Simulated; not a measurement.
# Meshes and cutoff for the phonons of RbCl (Fm-3m), part 2 of 2

How do the frequencies of RbCl (Fm-3m) move with q mesh, k mesh and cutoff?

DFT PBE, scalar-relativistic, plane waves, PAW.

So far. Step 11 (Another k mesh, q mesh 2×2×2): The highest optical mode at the zone centre (no LO-TO term) is 101.7 cm⁻¹, +0.0 cm⁻¹ against the base run. Step 12 (Another k mesh, k-mesh 12×12×12, q mesh 2×2×2): The highest optical mode at the zone centre (no LO-TO term) is 101.7 cm⁻¹, +0.0 cm⁻¹ against the base run. The relaxed cell has a = 6.698 Å (conventional setting).

The database entry behind the starting cell differs from later determinations by our own check (about 0.5 % short), so it need not match the best structure at ambient conditions.

### 13. The series together (continued)

The phonon density of states has structure finer than the step of the table below, so its rows give means over 10 cm⁻¹, whole bins alone (the curve runs from 1 to 161 cm⁻¹). Peaks (cm⁻¹: height): 6×6×6 55.0: 0.121, 77.0: 0.0859, 107.0: 0.129, 115.0: 0.0522; 8×8×8 = 12×12×12 55.0: 0.121, 77.0: 0.0859, 107.0: 0.129, 115.0: 0.0522.

The runs together. The phonon density of states by wavenumber; means over each step; values in 1/cm⁻¹/cell:

| wavenumber (cm⁻¹) | 6×6×6 | 8×8×8 = 12×12×12 |
| --- | --- | --- |
| 10 | 8.2e-4 | 8.2e-4 |
| 20 | 0.00396 | 0.00396 |
| 30 | 0.0113 | 0.0113 |
| 40 | 0.0359 | 0.0359 |
| 50 | 0.0782 | 0.0782 |
| 60 | 0.0798 | 0.0798 |
| 70 | 0.0336 | 0.0336 |
| 80 | 0.0486 | 0.0486 |
| 90 | 0.0215 | 0.0215 |
| 100 | 0.116 | 0.116 |
| 110 | 0.0769 | 0.0769 |
| 120 | 0.0381 | 0.0381 |
| 130 | 0.0269 | 0.0269 |
| 140 | 0.0169 | 0.0169 |
| 150 | 0.00925 | 0.00925 |

The runs together, line C_V. The C_V, 6×6×6 = 8×8×8 = 12×12×12 by temperature:

| temperature (K) | C_V, 6×6×6 = 8×8×8 = 12×12×12 (J/mol-atom/K) |
| --- | --- |
| 0 | 0 |
| 50 | 15.6 |
| 100 | 21.8 |
| 150 | 23.5 |
| 200 | 24.1 |
| 250 | 24.4 |
| 300 | 24.6 |
| 350 | 24.7 |
| 400 | 24.7 |
| 450 | 24.8 |
| 500 | 24.8 |
| 550 | 24.8 |
| 600 | 24.8 |
| 650 | 24.9 |
| 700 | 24.9 |
| 750 | 24.9 |
| 800 | 24.9 |
| 850 | 24.9 |
| 900 | 24.9 |
| 950 | 24.9 |
| 1000 | 24.9 |

### 14. Another cutoff, cutoff 170 eV, q mesh 2×2×2

The cutoff is set to 170 eV on a small fixed q mesh.

File input.yaml:

```yaml
crystal:
  lattice:
    - [0.0, 3.349126005, 3.349126005]
    - [3.349126005, 0.0, 3.349126005]
    - [3.349126005, 3.349126005, 0.0]
  atoms:
    - { symbol: Rb, position: [0.0, 0.0, 0.0] }
    - { symbol: Cl, position: [0.5, 0.5, 0.5] }
kpoints:
  mp_grid: { grid: [8, 8, 8] }
hamiltonian:
  xc: pbe
scf:
  occupations: { method: fixed }
output:
  eigenvalues: true
phonons:
  method: dfpt
  qmesh: [2, 2, 2]
  temperatures: { t_max: 1000, t_step: 50 }
  qpath:
    path:
      - [[0.0, 0.0, 0.0], [0.5, 0.0, 0.5], [0.625, 0.25, 0.625]]
      - [[0.375, 0.375, 0.75], [0.0, 0.0, 0.0], [0.5, 0.5, 0.5], [0.5, 0.25, 0.75], [0.5, 0.0, 0.5]]
    npoints: 10
basis:
  ecutwfc: 170
```

On the command line:

```console
$ dft run input.yaml --threads 4 --pin off --max-ram 7168MiB --backend cpu --events-out ev --progress --plain --runs-dir out
```

Elapsed: 6.5 s, on 4 threads of Arm Neoverse V2, shared host; peak memory 0.4 GiB.

The run finished; it serves as a test, and its numbers are not taken as the result.

### 15. Another cutoff, cutoff 230 eV, q mesh 2×2×2

The cutoff is set to 230 eV on a small fixed q mesh.

Changes to input.yaml since step 14:

```diff
@@ -26,2 +26,2 @@
 basis:
-  ecutwfc: 170
+  ecutwfc: 230
```

Run time: 6.5 s. Hardware: 4 threads; peak memory 0.49 GiB.

The run finished; it serves as a test, and its numbers are not taken as the result.

### 16. Another cutoff, cutoff 290 eV, q mesh 2×2×2

The cutoff is set to 290 eV on a small fixed q mesh.

Changes to input.yaml since step 15:

```diff
@@ -26,2 +26,2 @@
 basis:
-  ecutwfc: 230
+  ecutwfc: 290
```

Elapsed: 11 s, on 4 threads; peak memory 0.5 GiB; 40 s of CPU time.

The run finished; it serves as a test, and its numbers are not taken as the result.

### 17. Another cutoff, cutoff 360 eV, q mesh 2×2×2

The cutoff is set to 360 eV on a small fixed q mesh.

Changes to input.yaml since step 16:

```diff
@@ -26,2 +26,2 @@
 basis:
-  ecutwfc: 290
+  ecutwfc: 360
```

It took 12 s on 4 threads; peak memory 0.58 GiB; 45 s of CPU time.

The highest optical mode at the zone centre (no LO-TO term) is 101.6 cm⁻¹, -0.1 cm⁻¹ against the base run.

### 18. Another cutoff, cutoff 550 eV, q mesh 2×2×2

The cutoff is set to 550 eV on a small fixed q mesh.

Changes to input.yaml since step 17:

```diff
@@ -26,2 +26,2 @@
 basis:
-  ecutwfc: 360
+  ecutwfc: 550
```

Elapsed: 24 s, on 4 threads; peak memory 0.8 GiB.

Frequencies (cm⁻¹) solved at each irreducible wavevector; negative means imaginary. Frequencies by wavevector, by row:

| q in reciprocal lattice units | star | mode 1 | mode 2 | mode 3 | mode 4 | mode 5 | mode 6 |
| --- | --- | --- | --- | --- | --- | --- | --- |
| 0 0 0 | 1 | 0 | 0 | 0 | 101.7 | 101.7 | 101.7 |
| 0 0 -0.5 | 4 | 58.5 | 58.5 | 93.9 | 95.1 | 95.1 | 135.3 |
| 0 -0.5 -0.5 | 3 | 42.1 | 42.1 | 73.6 | 106 | 106 | 116.1 |

The highest optical mode at the zone centre (no LO-TO term) is 101.7 cm⁻¹, +0.0 cm⁻¹ against the base run.

### 19. Outcome

```json
{"mean frequency, q mesh 2×2×2": "84.8 cm⁻¹", "mean frequency, q mesh 3×3×3": "84.8 cm⁻¹", "mean frequency, q mesh 6×6×6": "84.8 cm⁻¹", "highest optical mode at the zone centre (no LO-TO term), k-mesh 2×2×2": "96.1 cm⁻¹", "highest optical mode at the zone centre (no LO-TO term), k-mesh 4×4×4": "102 cm⁻¹", "highest optical mode at the zone centre (no LO-TO term), k-mesh 6×6×6": "102 cm⁻¹", "highest optical mode at the zone centre (no LO-TO term), k-mesh 8×8×8": "102 cm⁻¹", "highest optical mode at the zone centre (no LO-TO term), k-mesh 12×12×12": "102 cm⁻¹", "highest optical mode at the zone centre (no LO-TO term), cutoff 170 eV": "111 cm⁻¹", "highest optical mode at the zone centre (no LO-TO term), cutoff 230 eV": "101 cm⁻¹", "highest optical mode at the zone centre (no LO-TO term), cutoff 290 eV": "102 cm⁻¹", "highest optical mode at the zone centre (no LO-TO term), cutoff 360 eV": "102 cm⁻¹", "highest optical mode at the zone centre (no LO-TO term), cutoff 550 eV": "102 cm⁻¹"}
```

In words: Over the whole q mesh series, coarse runs included, the mean frequency runs from 84.8 to 84.9 cm⁻¹; from 2×2×2 on it stays within 0.1 cm⁻¹ of the finest run (6×6×6), against a tolerance of 1.0. The k mesh changes along this series too, so part of the change is its. Over the whole k mesh series, coarse runs included, the lowest mode on the q mesh (acoustic modes at Γ apart) runs from 38.6 to 42.1 cm⁻¹; from 4×4×4 on all solved modes stay within 0.1 cm⁻¹ of the finest run (12×12×12), against a tolerance of 1.4. Over the whole cutoff series, coarse runs included, the lowest mode on the q mesh (acoustic modes at Γ apart) runs from 41.3 to 42.2 cm⁻¹; from 290 eV on all solved modes stay within 0.4 cm⁻¹ of the finest run (550 eV), against a tolerance of 1.4. All runs share the cell relaxed at the base settings, which is not exactly at rest under another k mesh or cutoff. These are harmonic frequencies at zero temperature: anharmonic shifts, linewidths and thermal expansion are left out.

[Logs are printed without paths, hosts, clocks, repeated set-up lines and the standing remarks that a program may print on its own settings, such as how far it seeks lower states.]

[Hosts, paths, dates, database ids (printed as entryN), source tags and the programs' standing remarks are cut or masked in the printed files.]
